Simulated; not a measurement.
# Fe5SiB2: which magnetic order is lowest, part 2 of 2

A self-consistent run ends on one state, which hangs on the start. Several orders of Fe5SiB2 are therefore started and their energies compared.

Plane-wave spin-polarised DFT; first run at PBEsol; each input names its own settings.

So far. Step 2 (Start 1: ferro ++++++++++): The run ends ferromagnetic, with moments up to 2.00 μB.

### Step 3. Order 2, typed as antiferro q=(1/2,1/2,1/2) +−−++−+−−++−−++−+−−+

Level of this step: PBEsol; plane-wave spin-polarised DFT, collinear, default PAW files, self-consistent single point.

Wavevectors q are in fractions of the reciprocal vectors of the first cell as typed.

Opposed moments come next; the k mesh has the same density, so that energies compare.

The cell is doubled to 32 atoms to hold this order.

input.yaml

```yaml
crystal:
  lattice:
    - [-5.509511, 5.509511, 10.279538]
    - [0.0, 0.0, 10.279538]
    - [0.0, 5.509511, 0.0]
  atoms:
    - { symbol: Fe, position: [0.8311365, 0.032668, 0.837727], spin: 2.8 }
    - { symbol: Fe, position: [0.3311365, 0.032668, 0.837727], spin: -2.8 }
    - { symbol: Fe, position: [0.6688635, 0.694941, 0.162273], spin: -2.8 }
    - { symbol: Fe, position: [0.1688635, 0.694941, 0.162273], spin: 2.8 }
    - { symbol: Fe, position: [0.6688635, 0.194941, 0.5], spin: 2.8 }
    - { symbol: Fe, position: [0.1688635, 0.194941, 0.5], spin: -2.8 }
    - { symbol: Fe, position: [0.8311365, 0.532668, 0.5], spin: 2.8 }
    - { symbol: Fe, position: [0.3311365, 0.532668, 0.5], spin: -2.8 }
    - { symbol: Fe, position: [0.6688635, 0.967332, 0.162273], spin: -2.8 }
    - { symbol: Fe, position: [0.1688635, 0.967332, 0.162273], spin: 2.8 }
    - { symbol: Fe, position: [0.8311365, 0.305059, 0.837727], spin: 2.8 }
    - { symbol: Fe, position: [0.3311365, 0.305059, 0.837727], spin: -2.8 }
    - { symbol: Fe, position: [0.8311365, 0.805059, 0.5], spin: -2.8 }
    - { symbol: Fe, position: [0.3311365, 0.805059, 0.5], spin: 2.8 }
    - { symbol: Fe, position: [0.6688635, 0.467332, 0.5], spin: 2.8 }
    - { symbol: Fe, position: [0.1688635, 0.467332, 0.5], spin: -2.8 }
    - { symbol: Fe, position: [0.0, 0.5, 0.0], spin: 2.8 }
    - { symbol: Fe, position: [0.5, 0.5, 0.0], spin: -2.8 }
    - { symbol: Fe, position: [0.0, 0.0, 0.0], spin: -2.8 }
    - { symbol: Fe, position: [0.5, 0.0, 0.0], spin: 2.8 }
    - { symbol: Si, position: [0.0, 0.25, 0.0] }
    - { symbol: Si, position: [0.5, 0.25, 0.0] }
    - { symbol: Si, position: [0.0, 0.75, 0.0] }
    - { symbol: Si, position: [0.5, 0.75, 0.0] }
    - { symbol: B, position: [0.119553, 0.380447, 0.260894] }
    - { symbol: B, position: [0.619553, 0.380447, 0.260894] }
    - { symbol: B, position: [0.380447, 0.619553, 0.739106] }
    - { symbol: B, position: [0.880447, 0.619553, 0.739106] }
    - { symbol: B, position: [0.880447, 0.119553, 0.5] }
    - { symbol: B, position: [0.380447, 0.119553, 0.5] }
    - { symbol: B, position: [0.619553, 0.880447, 0.5] }
    - { symbol: B, position: [0.119553, 0.880447, 0.5] }
magnetization:
  spin_polarized: true
kpoints:
  mp_grid: { grid: [6, 12, 12] }
hamiltonian:
  xc: pbesol
scf:
  occupations: { method: fermi_dirac, width: 0.05 }
  lower_state_search: "off"
checkpoint:
  write: ground.run
  compress: false
  write_wavefunctions: false
  write_every: 100000
```

The run is started by

```sh
$ dft run input.yaml --threads 32 --pin off --max-ram 92160MiB --backend cuda --events-out ev --progress --plain --runs-dir out --max-vram 78GiB
```

Numbers of over 12 decimals in the logs are rounded to 6 here.

Output:

```text
basis.fft_grid_basis auto: the FFT boxes are laid along the combinations [[1, -1, -1], [0, 1, 0], [0, 0, 1]] of the cell's own vectors, 5.510, 10.280 and 5.510 Å long. The dense box has 40×72×40 points. Along the cell's own vectors, as sized, it would have 90×72×40, 2.25 times as many. basis.fft_grid_basis: typed keeps the cell's own vectors: state it where this run's energies or levels are differenced outside the engine with another run's, or held beside a run that keeps those vectors.
Engine: dft, aarch64-unknown-linux-gnu
Pseudopotentials: kind: paw
Pseudopotential: Fe, paw, valence charge 16, recommended cutoff 420 eV (normal), Fe.paw
Pseudopotential: Si, paw, valence charge 4, recommended cutoff 420 eV (normal), Si.paw
Pseudopotential: B, paw, valence charge 3, recommended cutoff 420 eV (normal), B.paw
Functional definition: PBEsol
  exchange = pbesol_x
  correlation = pbesol_c
[...]
Crystal: 32 atoms, lattice volume = 312.032 Å³
Basis set: ecut = 420 eV, 6119 PW (Γ), FFT grids on a1−a2−a3, a2, a3
Bands: 250, of which v1, the nominal top of the filled ones, is band 180 counted from 1 (179 counted from 0)
Symmetry: 2 space group operations
Space group: Cm (ITA 8), of the structure as read, at distance tolerance 6.8e-5 Å
Magnetic group: BNS 8.35 (UNI 42), of the structure as read, at distance tolerance 6.8e-5 Å
k-points: 242 of 864 (time reversal used)
Non-local potential: Fe, projectors of the file, l = 0: 3, l = 1: 2, l = 2: 3, l = 3: 1
Non-local potential: Si, projectors of the file, l = 0: 2, l = 1: 2, l = 2: 2
Non-local potential: B, projectors of the file, l = 0: 2, l = 1: 2, l = 2: 1
PAW form: soft (Blöchl's): semilocal exchange-correlation on the pseudo side does not see the compensation charge
PAW frozen core: Fe, regenerated for the run's functional, and the local potential with it (the file was generated under x = pbe(κ = 0.804, μ = 0.219515), c = pbe(β = 0.066725))
PAW frozen core: Si, regenerated for the run's functional, and the local potential with it (the file was generated under x = pbe(κ = 0.804, μ = 0.219515), c = pbe(β = 0.066725))
PAW frozen core: B, regenerated for the run's functional, and the local potential with it (the file was generated under x = pbe(κ = 0.804, μ = 0.219515), c = pbe(β = 0.066725))
PAW one-centre angular grid: Fe, 590 points (default); XC on 64 Gauss nodes
PAW one-centre angular grid: Si, 110 points (default); XC on 64 Gauss nodes
PAW one-centre angular grid: B, 110 points (default); XC on 64 Gauss nodes
Initial density: superposition of atomic densities (chi_scale 0.1, normalization cell)
Starting moments: Σ|m| = 56 μB on 20 of 32 sites
Starting magnetic order: antiferromagnet; a translation exchanges its spin sublattices: spin-degenerate at every k-point
Initial wavefunctions: pseudopotential atomic-orbital guess
[...]
Functional: x = pbesol(κ = 0.804, μ = 0.123457), c = pbesol(β = 0.046)
the translation (0.5, 0, 0) carries every atom to within crystal.symmetry.tolerance of an atom of its element with the starting moment reversed, but both spin channels are solved: the dense algebra is the device's
SCF iter   1: F=—  HF=-92696.296770 eV  |F-HF|=—  |Δ(HF+E_count)|=         —  Δρ=8.49e-2 (↑8.49e-2 ↓8.49e-2)  dr2=4.15e1  dr2_m=1.23e1  M=-0.000 μB ∫|m|=40.600 μB  β_m=0.30  ethr=3.10e-3  ⟨swp⟩=5.0  Hψ=401424  notcnv=0  defer=6198
preconditioner: auto → Kerker (q_TF=auto, 2.794 Å⁻¹)  [metal: Δε(μ)=0.001 eV  Ē_g=8.143 eV  σ=0.050 eV  W_gap=0.00  n_scr=116 (ndim 8)  ℏωp=29.7 eV  f_vac=0.000  D(μ)=30.41/eV (n_scr^D=392)]
spin=Collinear: Kerker preconditioning applied to the charge; magnetization (m = ρ↑ − ρ↓) channel mixes plain (no charge-response kernel on spin).
SCF iter   2: F=—  HF=-92694.289579 eV  |F-HF|=—  |Δ(HF+E_count)|=    2.01e0  Δρ=7.02e-2 (↑7.02e-2 ↓7.02e-2)  dr2=2.25e1  dr2_m=9.17e0  M=-0.000 μB ∫|m|=38.384 μB  β_m=0.30  ethr=3.10e-3  ⟨swp⟩=2.4  Hψ=171546  notcnv=0  defer=21002
[...]
SCF iter  11: F=—  HF=-92694.528460 eV  |F-HF|=—  |Δ(HF+E_count)|=   9.33e-2  Δρ=1.65e-2 (↑1.62e-2 ↓1.65e-2)  dr2=5.34e-2  dr2_m=7.54e-1  M=-0.009 μB ∫|m|=29.669 μB  β_m=0.30  ethr=3.90e-6  ⟨swp⟩=2.0  Hψ=165713  notcnv=0  defer=21142
Mixer restart at iter 11: flushing history
spin-set hold released at iteration 11 (site moments contracting): the magnetisation degrees of freedom join the quasi-Newton model from the next iteration; the mixer history was flushed
SCF iter  12: F=—  HF=-92694.608643 eV  |F-HF|=—  |Δ(HF+E_count)|=   8.02e-2  Δρ=1.60e-2 (↑1.60e-2 ↓1.54e-2)  dr2=3.94e-1  dr2_m=6.37e-1  M=0.027 μB ∫|m|=29.053 μB  β_m=0.65  ethr=3.90e-6  ⟨swp⟩=2.0  Hψ=186442  notcnv=0  defer=21142
[...]
SCF iter  43: F=—  HF=-92696.310875 eV  |F-HF|=—  |Δ(HF+E_count)|=   4.86e-2  Δρ=5.09e-3 (↑5.09e-3 ↓3.69e-3)  dr2=1.71e-1  dr2_m=3.11e-2  M=0.010 μB ∫|m|=32.039 μB  ethr=2.78e-7  ⟨swp⟩=1.0  Hψ=383534  notcnv=0
Mixer restart at iter 43: flushing history
the GPU, or a cap typed on its budget, left no memory to keep the projections of the orbitals on the non-local projectors during a minimisation or the reading of a close, so each step computes them again, which is slower and rounds differently.
iteration 43: the SCF's residuals had fallen too slowly under its mixing. It goes on by minimising its free energy, and can end on another state than longer mixing would; under `scf.algorithm: density_mixing` no SCF does so, but by `scf.convergence.dm_fallback`
SCF iter  44: F=—  HF=-92696.323624 eV  |F-HF|=—  |Δ(HF+E_count)|=   1.27e-2  Δρ=3.06e-3 (↑2.14e-3 ↓3.06e-3)  dr2=3.73e-2  dr2_m=1.45e-2  M=0.055 μB ∫|m|=32.391 μB  ethr=2.78e-7  ⟨swp⟩=6.3  Hψ=783080  notcnv=0
SCF iter  45: F=—  HF=-92696.423634 eV  |F-HF|=—  |Δ(HF+E_count)|=   1.00e-1  Δρ=1.37e-3 (↑1.37e-3 ↓7.75e-4)  dr2=1.42e-2  dr2_m=6.40e-4  M=-0.008 μB ∫|m|=33.910 μB  ethr=2.78e-7  ⟨swp⟩=5.2  Hψ=894549  notcnv=0
SCF iter  46: F=—  HF=-92696.423555 eV  |F-HF|=—  |Δ(HF+E_count)|=   7.93e-5  Δρ=1.41e-3 (↑1.41e-3 ↓6.61e-4)  dr2=1.64e-2  dr2_m=9.78e-4  M=-0.001 μB ∫|m|=33.924 μB  ethr=2.78e-7  ⟨swp⟩=4.1  Hψ=664095  notcnv=0
Error: SIGINT received: cancelled by the caller after 46 completed SCF iterations
```

Elapsed: 4.5 min, on 1 × NVIDIA GB200 with 32 threads of Arm Neoverse V2, shared host; peak memory 39 GiB.

Residual by cycle:

cycle, log10 residual and a bar from the least value:
```
        1        1.6 ##############################
        5        1.0 #########################
        9       -1.2 #####
       13        1.0 ########################
       17       -0.9 ########
       21       -1.2 #####
       26       -0.1 ###############
       30       -0.2 ##############
       34       -0.2 ##############
       38        0.9 #######################
       42       -1.0 #######
       46       -1.8
```

The run was cut off at its time limit.

After 46 cycles the residual stands at 0.016.

The program's message: “Error: SIGINT received: cancelled by the caller after 46 completed SCF iterations”

### Step 4. Start 3: antiferro +++−−−−++−

input.yaml

```yaml
crystal:
  lattice:
    - [-2.7547555, 2.7547555, 5.139769]
    - [2.7547555, -2.7547555, 5.139769]
    - [2.7547555, 2.7547555, -5.139769]
  atoms:
    - { symbol: Fe, position: [0.532668, 0.032668, 0.837727], spin: 2.8 }
    - { symbol: Fe, position: [0.194941, 0.694941, 0.162273], spin: 2.8 }
    - { symbol: Fe, position: [0.032668, 0.194941, 0.5], spin: 2.8 }
    - { symbol: Fe, position: [0.694941, 0.532668, 0.5], spin: -2.8 }
    - { symbol: Fe, position: [0.467332, 0.967332, 0.162273], spin: -2.8 }
    - { symbol: Fe, position: [0.805059, 0.305059, 0.837727], spin: -2.8 }
    - { symbol: Fe, position: [0.967332, 0.805059, 0.5], spin: -2.8 }
    - { symbol: Fe, position: [0.305059, 0.467332, 0.5], spin: 2.8 }
    - { symbol: Fe, position: [0.5, 0.5, 0.0], spin: 2.8 }
    - { symbol: Fe, position: [0.0, 0.0, 0.0], spin: -2.8 }
    - { symbol: Si, position: [0.25, 0.25, 0.0] }
    - { symbol: Si, position: [0.75, 0.75, 0.0] }
    - { symbol: B, position: [0.880447, 0.380447, 0.260894] }
    - { symbol: B, position: [0.119553, 0.619553, 0.739106] }
    - { symbol: B, position: [0.380447, 0.119553, 0.5] }
    - { symbol: B, position: [0.619553, 0.880447, 0.5] }
magnetization:
  spin_polarized: true
kpoints:
  mp_grid: { grid: [12, 12, 12] }
hamiltonian:
  xc: pbesol
scf:
  occupations: { method: fermi_dirac, width: 0.05 }
  lower_state_search: "off"
checkpoint:
  write: ground.run
  compress: false
  write_wavefunctions: false
  write_every: 100000
```

Output:

```text
Engine: dft, aarch64-unknown-linux-gnu
Pseudopotentials: kind: paw
Pseudopotential: Fe, paw, valence charge 16, recommended cutoff 420 eV (normal), Fe.paw
Pseudopotential: Si, paw, valence charge 4, recommended cutoff 420 eV (normal), Si.paw
Pseudopotential: B, paw, valence charge 3, recommended cutoff 420 eV (normal), B.paw
Functional definition: PBEsol
  exchange = pbesol_x
  correlation = pbesol_c
[...]
Crystal: 16 atoms, lattice volume = 156.016 Å³
Basis set: ecut = 420 eV, 3049 PW (Γ)
[...]
SCF iter  83: F=—  HF=-46347.660520 eV  |F-HF|=—  |Δ(HF+E_count)|=   3.13e-4  Δρ=9.04e-4 (↑9.04e-4 ↓7.36e-4)  dr2=2.98e-3  dr2_m=3.88e-4  M=0.006 μB ∫|m|=13.567 μB  ethr=1.97e-8  ⟨swp⟩=1.0  Hψ=571374  notcnv=0
Mixer restart at iter 83: flushing history
iteration 83: the SCF's residuals had fallen too slowly under its mixing. It goes on by minimising its free energy, and can end on another state than longer mixing would; under `scf.algorithm: density_mixing` no SCF does so, but by `scf.convergence.dm_fallback`
Error: SIGINT received: cancelled by the caller after 83 completed SCF iterations
```

Elapsed: 3.9 min, on 1 × NVIDIA GB200 with 32 threads; peak memory 10 GiB.

Residual by cycle:

cycle, log10 residual and a bar from the least value:
```
        1        1.3 ##############################
        8       -1.6 #############
       16       -1.4 ##############
       23       -2.6 #######
       31       -3.6 ##
       38       -3.1 ####
       46       -3.0 #####
       53       -3.2 ####
       61       -3.7 #
       68       -3.9 
       76       -3.3 ###
       83       -2.5 ########
```

The run was cut off at its time limit.

After 83 cycles the residual stands at 0.0030.

The program's message: “Error: SIGINT received: cancelled by the caller after 83 completed SCF iterations”

### Step 5. Order 4, typed as antiferro ++++−−−−−+

A self-consistent run from these starting moments shows which magnetic state they lead to.

Changes to input.yaml since step 4:

```diff
@@ -9,3 +9,3 @@
     - { symbol: Fe, position: [0.032668, 0.194941, 0.5], spin: 2.8 }
-    - { symbol: Fe, position: [0.694941, 0.532668, 0.5], spin: -2.8 }
+    - { symbol: Fe, position: [0.694941, 0.532668, 0.5], spin: 2.8 }
     - { symbol: Fe, position: [0.467332, 0.967332, 0.162273], spin: -2.8 }
@@ -13,5 +13,5 @@
     - { symbol: Fe, position: [0.967332, 0.805059, 0.5], spin: -2.8 }
-    - { symbol: Fe, position: [0.305059, 0.467332, 0.5], spin: 2.8 }
-    - { symbol: Fe, position: [0.5, 0.5, 0.0], spin: 2.8 }
-    - { symbol: Fe, position: [0.0, 0.0, 0.0], spin: -2.8 }
+    - { symbol: Fe, position: [0.305059, 0.467332, 0.5], spin: -2.8 }
+    - { symbol: Fe, position: [0.5, 0.5, 0.0], spin: -2.8 }
+    - { symbol: Fe, position: [0.0, 0.0, 0.0], spin: 2.8 }
     - { symbol: Si, position: [0.25, 0.25, 0.0] }
```

Output:

```text
[...]
Crystal: 16 atoms, lattice volume = 156.016 Å³
Basis set: ecut = 420 eV, 3049 PW (Γ)
Bands: 125, of which v1, the nominal top of the filled ones, is band 90 counted from 1 (89 counted from 0)
Symmetry: 4 space group operations
[...]
k-points: 242 of 1728 (time reversal used)
[...]
Free energy (F): -46347.744937 eV
[...]
Internal energy: -46347.592645 eV  (E = F + TS)
E sigma→0 (E₀):  -46347.668791 eV
Entropy (-TS):   -0.152293 eV (-9.518 meV/atom)
Fermi energy:    17.483570 eV
[...]
[key lines of the parts left out:]
SCF converged after 30 iterations
Magnetization: -0.0003 μB (89.9999 up, 90.0001 down)
```

Elapsed: 22 s, on 1 × NVIDIA GB200 with 32 threads; peak memory 1.2 GiB.

The run ends antiferromagnetic, with moments up to 1.51 μB, 65.4 meV an atom above the first run in free energy.

### Step 6. Run 5 (antiferro +−++++−−−−)

Changes to input.yaml since step 5:

```diff
@@ -7,7 +7,7 @@
     - { symbol: Fe, position: [0.532668, 0.032668, 0.837727], spin: 2.8 }
-    - { symbol: Fe, position: [0.194941, 0.694941, 0.162273], spin: 2.8 }
+    - { symbol: Fe, position: [0.194941, 0.694941, 0.162273], spin: -2.8 }
     - { symbol: Fe, position: [0.032668, 0.194941, 0.5], spin: 2.8 }
     - { symbol: Fe, position: [0.694941, 0.532668, 0.5], spin: 2.8 }
-    - { symbol: Fe, position: [0.467332, 0.967332, 0.162273], spin: -2.8 }
-    - { symbol: Fe, position: [0.805059, 0.305059, 0.837727], spin: -2.8 }
+    - { symbol: Fe, position: [0.467332, 0.967332, 0.162273], spin: 2.8 }
+    - { symbol: Fe, position: [0.805059, 0.305059, 0.837727], spin: 2.8 }
     - { symbol: Fe, position: [0.967332, 0.805059, 0.5], spin: -2.8 }
@@ -15,3 +15,3 @@
     - { symbol: Fe, position: [0.5, 0.5, 0.0], spin: -2.8 }
-    - { symbol: Fe, position: [0.0, 0.0, 0.0], spin: 2.8 }
+    - { symbol: Fe, position: [0.0, 0.0, 0.0], spin: -2.8 }
     - { symbol: Si, position: [0.25, 0.25, 0.0] }
```

Output:

```text
Engine: dft, aarch64-unknown-linux-gnu
Pseudopotentials: kind: paw
Pseudopotential: Fe, paw, valence charge 16, recommended cutoff 420 eV (normal), Fe.paw
Pseudopotential: Si, paw, valence charge 4, recommended cutoff 420 eV (normal), Si.paw
Pseudopotential: B, paw, valence charge 3, recommended cutoff 420 eV (normal), B.paw
Functional definition: PBEsol
  exchange = pbesol_x
  correlation = pbesol_c
[...]
Crystal: 16 atoms, lattice volume = 156.016 Å³
Basis set: ecut = 420 eV, 3049 PW (Γ)
[...]
SCF iter  48: F=—  HF=-46347.904561 eV  |F-HF|=—  |Δ(HF+E_count)|=   1.41e-2  Δρ=1.88e-3 (↑1.88e-3 ↓1.06e-3)  dr2=8.69e-3  dr2_m=1.88e-3  M=-2.592 μB ∫|m|=14.891 μB  ethr=4.21e-7  ⟨swp⟩=5.2  Hψ=648260  notcnv=0
SCF iter  49: F=—  HF=-46347.904177 eV  |F-HF|=—  |Δ(HF+E_count)|=   3.84e-4  Δρ=3.36e-4 (↑3.36e-4 ↓2.70e-4)  dr2=5.24e-4  dr2_m=3.89e-5  M=-2.510 μB ∫|m|=14.818 μB  ethr=4.21e-7  ⟨swp⟩=4.1  Hψ=558738  notcnv=0
SCF iter  50: F=—  HF=-46347.904182 eV  |F-HF|=—  |Δ(HF+E_count)|=   4.56e-6  Δρ=1.24e-4 (↑1.24e-4 ↓8.56e-5)  dr2=5.55e-5  dr2_m=5.45e-6  M=-2.488 μB ∫|m|=14.803 μB  ethr=2.91e-7  ⟨swp⟩=3.0  Hψ=325467  notcnv=0
Error: SIGINT received: cancelled by the caller after 50 completed SCF iterations
```

The job ended after 3.6 min (1 × NVIDIA GB200 with 32 threads; peak memory 24 GiB).

Residual by cycle:

cycle, log10 residual and a bar from the least value:
```
        1        1.3 ##############################
        5        0.5 ##########################
       10       -2.3 ###########
       14       -1.0 ##################
       19       -1.7 ##############
       23       -2.5 ##########
       28       -1.5 ###############
       32       -2.1 ############
       37       -2.1 ###########
       41        0.1 ########################
       46       -0.6 ####################
       50       -4.3
```

The run was cut off at its time limit.

After 50 cycles the residual stands at 5.6e-5.

The program's message: “Error: SIGINT received: cancelled by the caller after 50 completed SCF iterations”

### Step 7. Energies of the orders

Lowest of the starts tried; no proof of the ground state. Ranking, by row:

```tsv
typed order	final state	order kept	energy over the lowest (meV an atom)	energy (meV a magnetic atom)	largest moment (μB)	net moment (μB a cell)	atoms
ferro ++++++++++	ferromagnetic	yes	0	0	1.998	17.01	16
antiferro ++++-----+	antiferromagnetic	yes	65.45	104.7	1.509	0	16
```

### Step 8. Summary of results

```json
{"lowest state found": "ferromagnetic (typed ferro ++++++++++)", "largest site moment in that state": "2.00 μB", "net moment a cell in that state": "17.0 μB", "next state": "antiferromagnetic, 105 meV a magnetic atom higher"}
```

Of the runs that finished, the ferromagnetic state from the start «ferro ++++++++++» lies lowest, with moments up to 2.00 μB, 105 meV a magnetic atom below the next, an antiferromagnetic state. Not in the ranking, since the run did not finish: «antiferro q=(1/2,1/2,1/2) +−−++−+−−++−−++−+−−+», «antiferro +++−−−−++−» and «antiferro +−++++−−−−».

What this leaves open: Only free energies at a smearing of 0.05 eV are compared; with states at the Fermi level the differences shift at zero width. Only the starts of this study were tried; further patterns, canted and longer-period orders are not in the ranking. The cell is a computed entry of a database, at its computed volume; whether it is the phase that this substance takes at low temperature was not checked, so the results belong to this structure alone. The program's own search for lower states was off in the run that this rests on.

[Logs and program files are shortened in this print: banners, set-up blocks, solver, clock and traceback lines can be left out without a mark of their own.]

[Logs are printed without paths, hosts, clocks, repeated set-up lines and the standing remarks that a program may print on its own settings, such as how far it seeks lower states.]

[Hosts, paths, dates, database ids (printed as entryN), source tags and the programs' standing remarks are cut or masked in the printed files.]

[Where a cell is said to come from a database of computed structures, the database is the Materials Project.]
